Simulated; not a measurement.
Records of electronic-structure calculations.

```
Quasi-harmonic thermodynamics of GaSb (F-43m)
1.0
     0.00000    3.02437    3.02437
     3.02437    0.00000    3.02437
     3.02437    3.02437    0.00000
Ga Sb
1 1
Direct
  0.00000 0.00000 0.00000
  0.25000 0.25000 0.25000
# method: DFT LDA, scalar-relativistic, plane waves, PAW; PAW set soft_1
# program: unnamed code
# settings of one run: cutoff 487.2 eV, 12×12×12 k-mesh, Methfessel-Paxton occupations, smearing width 0.2 eV, search for lower states off, highest temperature 800 K, 4×4×4 q-mesh, PAW set soft 1
# cost: 4 runs, 29 min in all on 8 threads of Arm Neoverse V1, shared host (the runs of this entry)
# notes: The database entry behind the starting cell differs from later determinations by our own check (about 0.4 % long). The program’s warnings: phonon interpolation lacks quadrupole term and thermal expansion settings.
# settings of these figures: LDA, 487.2 eV, k 12×12×12, q 4×4×4
# volume expansion coefficient at 298 K: 20.14 1e-6/K
# C_P at 298 K: 23.86 J/mol-atom/K
# entropy at 298 K: 38.32 J/mol-atom/K
# isothermal bulk modulus at 298 K: 52.69 GPa
# Grüneisen parameter at 298 K: 0.7495
# volume at 298 K: 27.86 Å³/atom
# principal linear expansion coefficients at 298 K: 6.713, 6.713, 6.713 1e-6/K
```

[Logs are printed without paths, hosts, clocks, repeated set-up lines and the standing remarks that a program may print on its own settings, such as how far it seeks lower states.]

[Hosts, paths, dates, database ids (printed as entryN), source tags and the programs' standing remarks are cut or masked in the printed files.]

[A step with changed settings may run another functional than the one named; its input shows which.]
